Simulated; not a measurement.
## Glassy 69GeO2-31ZnO (mol %) (78 atoms): a reference run and its variants

Density of this cell: 4.09 g/cm³. The cell holds 78 atoms: 20 Ge, 9 Zn and 49 O. Cell: a = 10.468 Å, b = 10.468 Å, c = 10.468 Å, α = 90.0°, β = 90.0°, γ = 90.0°. 78 atoms (20 Ge, 9 Zn, 49 O) placed at random at 3.98 g/cm³, melted at 4000 K for 10 ps at fixed volume with the Morse and Coulomb pair potential with partial charges (Pedone, Malavasi, Menziani, Cormack and Segre, J. Phys. Chem. B 110, 11780 (2006)). Quenched from 4000 K to 300 K at 20 K/ps and fixed volume, held 10 ps at zero pressure.

Geometry: as in the input.

Reference run: Kohn-Sham DFT, PBE, PAW (set soft_2), plane waves, cutoff 420 eV, Γ point, fixed occupations.

* r.m.s. force component: 1.139 eV/Å
* pressure: 6.927 GPa
* gap (highest filled to lowest empty level): 1.406 eV
* SCF cycles: 10
* time: 21 s on 4 threads of Arm Neoverse V2, shared host

Variants, in no order:
A. support functions medium
B. functional r2SCAN (500 eV)
C. cutoff 200 eV
D. k-mesh 2×2×2
E. functional RPBE

**Question.** Rank the variants by how far their forces lie from the reference's, least first.

A, D, E, B, C.

```csv
variant,"Δ force, r.m.s. (meV/Å)",share of r.m.s. force (%)
A. support functions medium,4.91,0.431
D. k-mesh 2×2×2,14.4,1.26
E. functional RPBE,58.1,5.11
B. functional r2SCAN (500 eV),152,13.4
C. cutoff 200 eV,415,36.4
```

[Logs are printed without paths, hosts, clocks, repeated set-up lines and the standing remarks that a program may print on its own settings, such as how far it seeks lower states.]

[Hosts, paths, dates, database ids (printed as entryN), source tags and the programs' standing remarks are cut or masked in the printed files.]
